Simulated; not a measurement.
## Lattice dynamics of RbCl (Pm-3m)

The cell of RbCl (Pm-3m) is at rest. What are its phonons? After the zone centre comes a 4×4×4 q mesh on a 8×8×8 k mesh.

Calculated with an electronic-structure code; DFT LDA, scalar-relativistic, plane waves, PAW; PAW set soft_1.

This is a report of a sequence of runs, with most program output left out.

## Step 1: The structure

Symmetry: Pm-3m, No. 221, cubic system. The conventional cell has a = 3.785 Å, b = 3.785 Å, c = 3.785 Å, α = 90.00°, β = 90.00°, γ = 90.00°. Nearest to Rb lie 8 Cl at 3.28 Å. Nearest to Cl lie 8 Rb at 3.28 Å. Farther neighbours and most contacts between anions are not listed.

## Step 2: Linear response at the zone centre

The cell comes from relaxations at this level that are not shown. The zone centre comes first: it holds the modes that light can see, as far as symmetry allows. The response to a homogeneous field gives the Born charges and the dielectric tensor.

The input, input.yaml:

```yaml
crystal:
  lattice:
    - [3.7848793224, 0.0, 0.0]
    - [0.0, 3.7848793224, 0.0]
    - [0.0, 0.0, 3.7848793224]
  atoms:
    - { symbol: Rb, position: [0.0, 0.0, 0.0] }
    - { symbol: Cl, position: [0.5, 0.5, 0.5] }
kpoints:
  mp_grid: { grid: [8, 8, 8] }
hamiltonian:
  xc: lda
  pseudopotentials: { kind: paw, paw: { folder: soft_1 }, xc_functional: pbe }
scf:
  occupations: { method: fixed }
output:
  eigenvalues: true
phonons:
  method: dfpt
  dielectric: true
  rigid_motions: translations
```

On the command line:

```
$ dft run input.yaml --threads 4 --pin off --max-ram 10240MiB --backend cpu --events-out ev --progress --plain --runs-dir out
```

Elapsed: 5.7 s, on 4 threads of Arm Neoverse V1, shared host; peak memory 0.57 GiB.

Numbers from this step:

* gap on the k-mesh: 5.104 eV
* volume per atom: 27.11 Å³
* sum-rule residual before enforcement: 4.09e-4 eV/Å²
* miss of the charge sum rule: 2.85e-5 e
* point group: m-3m
* highest optical mode at the zone centre (no LO-TO term): 120.0 cm⁻¹
* lowest optical zone-centre mode: 120.0 cm⁻¹
* mean high-frequency dielectric constant: 2.903
* largest Born charge (third of the trace): 1.234 e
* mean static dielectric constant: 6.731
* top of the zone-centre spectrum with the field: 182.8 cm⁻¹

Without the LO-TO term. Patterns of degenerate modes are one choice out of their space. Modes at Γ, with each element's share of the kinetic energy:

```
mode  frequency (cm⁻¹)  symmetry  Rb %  Cl %
   1               0.0  acoustic    71    29
   2               0.0  acoustic    71    29
   3               0.0  acoustic    71    29
   4             120.0       T1u    29    71
   5             120.0       T1u    29    71
   6             120.0       T1u    29    71
```

Displacements in mode 6 (120.0 cm⁻¹), the largest set to 1:
```
Rb1  0.00 -0.41  0.00
Cl2  0.00  1.00  0.00
```

Optical modes at the zone centre, without and with the macroscopic field of the longitudinal modes; each column is sorted by frequency, so a row need not hold one and the same mode. Modes with and without the field, by row:

```
rank among optical modes  no field (cm⁻¹)  q along (1, 0, 0) (cm⁻¹)
                       1              120                       120
                       2              120                       120
                       3              120                     182.8
```

Born charge (rows field, columns displacement) (e), principal values of the symmetric part by kind of site:

```
atom  atoms with these values    low  middle   high   mean
 Rb1                        1   1.23    1.23   1.23   1.23
 Cl2                        1  -1.23   -1.23  -1.23  -1.23
```

In full for Cl2:

```
-1.23  0.00  0.00
 0.00 -1.23  0.00
 0.00  0.00 -1.23
```

High-frequency dielectric tensor:

```
2.90 0.00 0.00
0.00 2.90 0.00
0.00 0.00 2.90
```

Static dielectric tensor (ions relaxed, fixed cell):

```
6.73 0.00 0.00
0.00 6.73 0.00
0.00 0.00 6.73
```

Transverse modes. Infrared lines, with heights relative to the strongest:

```
position (cm⁻¹)  label  relative intensity
            120    T1u                 100
```

Before it was imposed, the acoustic sum rule was missed by 4.1e-4 eV/Å² and the charge sum rule by 2.9e-5 e. Small misses are needed for a sound result but don't prove that mesh and cutoff are converged. The lowest optical mode is real, 120 cm⁻¹.

## Step 3: Phonons on a q mesh

Stability and thermal properties need the whole zone. Linear response on a 4×4×4 q mesh gives force constants as far as a supercell of that size would, and the tensors from the zone-centre run are typed in so that the long-range dipole term is interpolated apart.

input.yaml, the sections that differ from step 2:

```yaml
phonons:
  method: dfpt
  qmesh: [4, 4, 4]
  temperatures: { t_max: 1000, t_step: 50 }
  qpath:
    path:
      - [[0.0, 0.0, 0.0], [0.0, 0.5, 0.0], [0.5, 0.5, 0.0], [0.0, 0.0, 0.0], [0.5, 0.5, 0.5], [0.0, 0.5, 0.0]]
      - [[0.5, 0.5, 0.5], [0.5, 0.5, 0.0]]
    npoints: 10
  non_analytic_term:
    high_frequency_dielectric_tensor: [[2.9028, 0.0, 0.0], [0.0, 2.9028, 0.0], [0.0, 0.0, 2.9028]]
    born_effective_charges:
      - { species: Rb, tensor: [[1.2341, 0.0, 0.0], [0.0, 1.2341, 0.0], [0.0, 0.0, 1.2341]] }
      - { species: Cl, tensor: [[-1.2341, 0.0, 0.0], [0.0, -1.2341, 0.0], [0.0, 0.0, -1.2341]] }
    source: "zone-centre run at this cell"
# crystal, kpoints, hamiltonian, scf, output: as in step 2
```

The job ended after 79 s (4 threads; peak memory 0.85 GiB).

This step gave:

```
sum-rule residual before enforcement                    : 3.75e-5 eV/Å²
lowest frequency on the path                            : 0 cm⁻¹
highest frequency on the path or at a solved wavevector : 182.8 cm⁻¹
mean frequency                                          : 102.7 cm⁻¹
Debye temperature (second moment)                       : 202 K
logarithmic mean frequency                              : 95.6 cm⁻¹
lowest mode on the q mesh (acoustic modes at Γ apart)   : 39.47 cm⁻¹
zero-point energy per atom                              : 19.1 meV
heat capacity at 300 K                                  : 24.38 J/(mol atoms K)
vibrational entropy at 300 K                            : 44.66 J/(mol atoms K)
```

Frequencies (cm⁻¹) solved at each irreducible wavevector; negative means imaginary. Frequencies by wavevector, by row:

```
q in reciprocal lattice units  star  mode 1  mode 2  mode 3  mode 4  mode 5  mode 6
                        0 0 0     1       0       0       0     120     120     120
                     0 0 0.25     6    39.5    39.5    76.2   113.8   113.8   177.4
                     0 0 -0.5     3    60.3    60.3   104.6   104.6   113.1   167.6
                  0 0.25 0.25    12      48    59.3    89.3   107.9   135.5   156.6
                  0 0.25 -0.5    12    57.9    74.3    95.2   100.2   131.6   157.1
                  0 -0.5 -0.5     3    55.3      79      79    95.5   148.7   148.7
               0.25 0.25 0.25     8    66.8    66.8    88.2   131.6   131.6   143.8
               0.25 0.25 -0.5    12    72.7    74.5    88.8   127.1   129.2   151.1
               0.25 -0.5 -0.5     6    73.2    82.6    82.6   125.4   146.5   146.5
               -0.5 -0.5 -0.5     1    86.2    86.2    86.2   144.3   144.3   144.3
```

Interpolated from a 4×4×4 q mesh, with the LO-TO term (at Γ the limit along the path; where Γ stands inside the path, tables give the limit on arrival). The phonon branches at the labelled points (cm⁻¹):

```
    point  branch 1  branch 2  branch 3  branch 4  branch 5  branch 6
        Γ         0         0         0       120       120       183
  halfway        40        40        76       114       114       177
        X        60        60       105       105       113       168
  halfway        58        74        95       100       132       157
        M        55        79        79        96       149       149
  halfway        48        59        89       108       136       157
        Γ         0         0         0       120       120       183
  halfway        67        67        88       132       132       144
        R        86        86        86       144       144       144
  halfway        73        74        89       127       129       151
        X        60        60       105       105       113       168
jump to R        86        86        86       144       144       144
  halfway        73        83        83       125       146       146
        M        55        79        79        96       149       149
```

Tetrahedra on a 16×16×16 mesh, mean over bins of 2 cm-1. Interpolated from a 4×4×4 q mesh. Phonon density of states against wavenumber; read off at these points:

wavenumber (cm⁻¹), phonon density of states (1/cm⁻¹/cell) and a bar:
```
      1.0     0.0000 
      7.0     0.0001 
     13.0     0.0007 
     19.0     0.0017 #
     27.0     0.0040 #
     33.0     0.0065 ##
     39.0     0.0102 ####
     45.0     0.0161 ######
     51.0     0.0267 #########
     57.0     0.0785 ###########################
     63.0     0.0585 ####################
     71.0     0.0533 ###################
     77.0     0.0624 ######################
     79.0     0.0625 ######################
     83.0     0.0527 ##################
     85.0     0.0863 ##############################
     89.0     0.0524 ##################
     95.0     0.0376 #############
    101.0     0.0347 ############
    107.0     0.0448 ################
    113.0     0.0498 #################
    119.0     0.0538 ###################
    121.0     0.0490 #################
    127.0     0.0418 ###############
    133.0     0.0406 ##############
    139.0     0.0397 ##############
    145.0     0.0744 ##########################
    151.0     0.0469 ################
    157.0     0.0289 ##########
    165.0     0.0222 ########
    171.0     0.0114 ####
    177.0     0.0060 ##
    183.0     0.0001
```

The partial phonon density of states has structure finer than the step of the table below, so its rows give means over 5 cm⁻¹, whole bins alone (the curve runs from -10 to 198 cm⁻¹). Peaks (cm⁻¹: height): Cl 119.4: 0.0454, 146.9: 0.0688; Rb 58.0: 0.0665, 84.1: 0.0623.

Phonopy on the run's constants, 15x15x15 mesh, Gaussian sigma 2.0 cm-1. Interpolated from a 4×4×4 q mesh. Partial phonon density of states against wavenumber; means over each step; values in 1/cm⁻¹/cell:

```
wavenumber (cm⁻¹)       Cl       Rb
               -5   5.3e-6   1.6e-5
                0   4.1e-5   9.2e-5
                5   1.9e-5   4.0e-5
               10   1.6e-4   3.9e-4
               15   2.8e-4   7.0e-4
               20   6.0e-4  0.00157
               25   9.6e-4  0.00263
               30  0.00136  0.00394
               35  0.00195  0.00621
               40  0.00219  0.00788
               45  0.00349   0.0141
               50  0.00407   0.0221
               55  0.00444   0.0465
               60  0.00409   0.0627
               65  0.00382   0.0526
               70  0.00381   0.0513
               75  0.00379   0.0531
               80  0.00441   0.0557
               85  0.00429   0.0590
               90  0.00334   0.0451
               95  0.00748   0.0365
              100   0.0212   0.0143
              105   0.0345  0.00744
              110   0.0404  0.00587
              115   0.0402  0.00812
              120   0.0430  0.00728
              125   0.0371  0.00593
              130   0.0372  0.00434
              135   0.0364  0.00375
              140   0.0421  0.00334
              145   0.0623  0.00397
              150   0.0543  0.00320
              155   0.0318  0.00160
              160   0.0245  0.00166
              165   0.0191  0.00188
              170   0.0118  0.00202
              175  0.00618  0.00171
              180  0.00278   9.7e-4
              185   3.6e-4   1.4e-4
              190   1.2e-6   1.2e-6
```

Second derivatives of the energy by pair, one row for each kind of neighbour of each atom listed. Each entry sums the pair over the periodic images of the supercell that the q mesh stands for, and in a polar crystal it holds the long-range dipole part too. Force constants by pair, by row:

```
atom  neighbour  distance (Å)  third of the trace (eV/Å²)  along the pair's line (eV/Å²)
 Rb1     itself             0                       2.069                              –
 Rb1         Cl         3.278                     -0.2245                         -0.419
 Rb1         Rb         3.785                     -0.0332                        -0.4245
 Rb1         Rb         5.353                     -0.0044                        -0.0998
 Rb1         Cl         6.277                      0.0074                         0.0694
 Rb1         Rb         6.556                     -0.0189                        -0.0742
 Cl2     itself             0                       2.222                              –
 Cl2         Rb         3.278                     -0.2245                         -0.419
 Cl2         Cl         3.785                     -0.0612                         -0.391
 Cl2         Cl         5.353                    -1.00e-4                        -0.0789
 Cl2         Rb         6.277                      0.0074                         0.0694
 Cl2         Cl         6.556                     -0.0228                        -0.0879
```

Harmonic thermodynamic functions per atom, from the density of states. Interpolated from a 4×4×4 q mesh. Thermodynamic functions, by row:

```
T (K)  F_vib (meV/atom)  S (J/mol-atom/K)  C_V (J/mol-atom/K)
    0              19.1                 0                   0
   50             17.88             7.413               13.04
  100             10.82             19.33                20.6
  200            -18.02             34.89               23.72
  300            -59.57             44.66               24.38
  400            -109.7             51.72               24.62
  500            -166.2             57.22               24.74
  600              -228             61.74                24.8
  700              -294             65.57               24.84
  800            -363.7             68.88               24.86
  900            -436.6             71.81               24.88
 1000            -512.5             74.44               24.89
```

Harmonic mean-square displacement, third of the trace. Interpolated from a 4×4×4 q mesh. Mean square displacements, by row:

```
T (K)  Rb1 U_eq (Å²)  Cl2 U_eq (Å²)
    0        0.00282        0.00405
  100        0.00691        0.00694
  300        0.01951        0.01796
  600        0.03878        0.03535
```

Symmetry leaves 10 wavevectors to solve. The lowest mode among them, the acoustic zeros apart, lies at q = (0, 0, 0.25) and is real, 39.5 cm⁻¹.

## Step 4: The same by displaced supercells

Finite displacements in a 2×2×2 supercell give force constants from forces alone. They are exact at the wavevectors that the supercell holds, where they check the linear-response result.

Edit input.yaml of step 3 so:

```diff
@@ -18,4 +18,4 @@
 phonons:
-  method: dfpt
-  qmesh: [4, 4, 4]
+  method: fd
+  supercell: [2, 2, 2]
   temperatures: { t_max: 1000, t_step: 50 }
```

The job ended after 21 s (4 threads; peak memory 1.2 GiB; 80 s of CPU time).

Numbers from this step:

```yaml
atoms_in_the_supercell: 16
sum_rule_residual_before_enforcement: 6.05e-5 eV/Å²
```

Interpolated from a 2×2×2 supercell, rough between the solved points, with the LO-TO term (at Γ the limit along the path; where Γ stands inside the path, tables give the limit on arrival). Phonon branches along the path, in cm⁻¹:

```
    point  branch 1  branch 2  branch 3  branch 4  branch 5  branch 6
        Γ         0         0         0       120       120       183
  halfway        39        39        75       114       114       178
        X        60        60       105       105       113       168
  halfway        58        74        95       100       131       156
        M        55        79        79        96       149       149
  halfway        48        57        89       108       136       156
        Γ         0         0         0       120       120       183
  halfway        64        64        90       129       129       144
        R        86        86        86       144       144       144
  halfway        73        73        88       121       132       150
        X        60        60       105       105       113       168
jump to R        86        86        86       144       144       144
  halfway        73        82        82       123       147       147
        M        55        79        79        96       149       149
```

Tetrahedra on a 16×16×16 mesh, mean over bins of 2 cm-1. Interpolated from a 2×2×2 supercell, rough between the solved points. The phonon density of states by wavenumber; read off at these points:

```
wavenumber (cm⁻¹)  phonon density of states (1/cm⁻¹/cell)
              1.0                                       0
              7.0                                  1.5e-4
             13.0                                  8.0e-4
             19.0                                 0.00186
             27.0                                  0.0044
             33.0                                 0.00717
             39.0                                  0.0111
             45.0                                  0.0174
             51.0                                  0.0284
             57.0                                  0.0808
             63.0                                  0.0583
             71.0                                  0.0534
             77.0                                  0.0615
             83.0                                  0.0616
             85.0                                  0.0717
             89.0                                  0.0477
             91.0                                  0.0564
             95.0                                  0.0398
            101.0                                  0.0361
            107.0                                  0.0467
            113.0                                  0.0505
            121.0                                  0.0469
            127.0                                  0.0400
            133.0                                  0.0404
            139.0                                  0.0395
            145.0                                  0.0786
            147.0                                  0.0896
            151.0                                  0.0450
            157.0                                  0.0266
            165.0                                  0.0204
            171.0                                  0.0111
            177.0                                 0.00608
            183.0                                  7.0e-5
```

At Γ the two methods differ by at most 0.0 cm⁻¹.

## Step 5: Outcome

| Property | Result |
| --- | --- |
| space group (within 0.01 Å) | Pm-3m |
| volume per atom | 27.1 Å³ |
| gap on the k-mesh | 5.10 eV |
| highest optical mode at the zone centre (no LO-TO term) | 120 cm⁻¹ |
| top of the zone-centre spectrum with the field | 183 cm⁻¹ |
| lowest optical zone-centre mode | 120 cm⁻¹ |
| mean high-frequency dielectric constant | 2.90 |
| mean static dielectric constant | 6.73 |
| largest Born charge (third of the trace) | 1.23 e |
| lowest mode on the q mesh (acoustic modes at Γ apart) | 39.5 cm⁻¹ |
| highest frequency on the path or at a solved wavevector | 183 cm⁻¹ |
| zero-point energy per atom | 19.1 meV |
| heat capacity at 300 K | 24.4 J/(mol atoms K) |
| vibrational entropy at 300 K | 44.7 J/(mol atoms K) |
| Debye temperature (second moment) | 202 K |
| imaginary modes on the 4×4×4 q mesh | none |

The structure is a minimum as far as tested: no mode is imaginary at the 10 irreducible wavevectors of the 4×4×4 mesh, and the softest away from the acoustic zeros lies at 39 cm⁻¹. Without the field, the optical modes at Γ form one degenerate level at 120 cm⁻¹. The highest mode in this list at Γ, 120.0 cm⁻¹, is mostly motion of Cl (71 % of the kinetic energy). With the macroscopic field of the longitudinal modes the top of the zone-centre spectrum lies at 183 cm⁻¹, against 120 cm⁻¹ without it. Lattice motion raises the mean dielectric constant from 2.903 to 6.731. The strongest infrared line is at 120 cm⁻¹. Finite displacements and linear response differ by 0.0 cm⁻¹ in the highest zone-centre mode. The PAW files were made for PBE and serve the other functionals too. These are harmonic frequencies at zero temperature: anharmonic shifts, linewidths and thermal expansion are left out.

[Logs are printed without paths, hosts, clocks, repeated set-up lines and the standing remarks that a program may print on its own settings, such as how far it seeks lower states.]

[Hosts, paths, dates, database ids (printed as entryN), source tags and the programs' standing remarks are cut or masked in the printed files.]
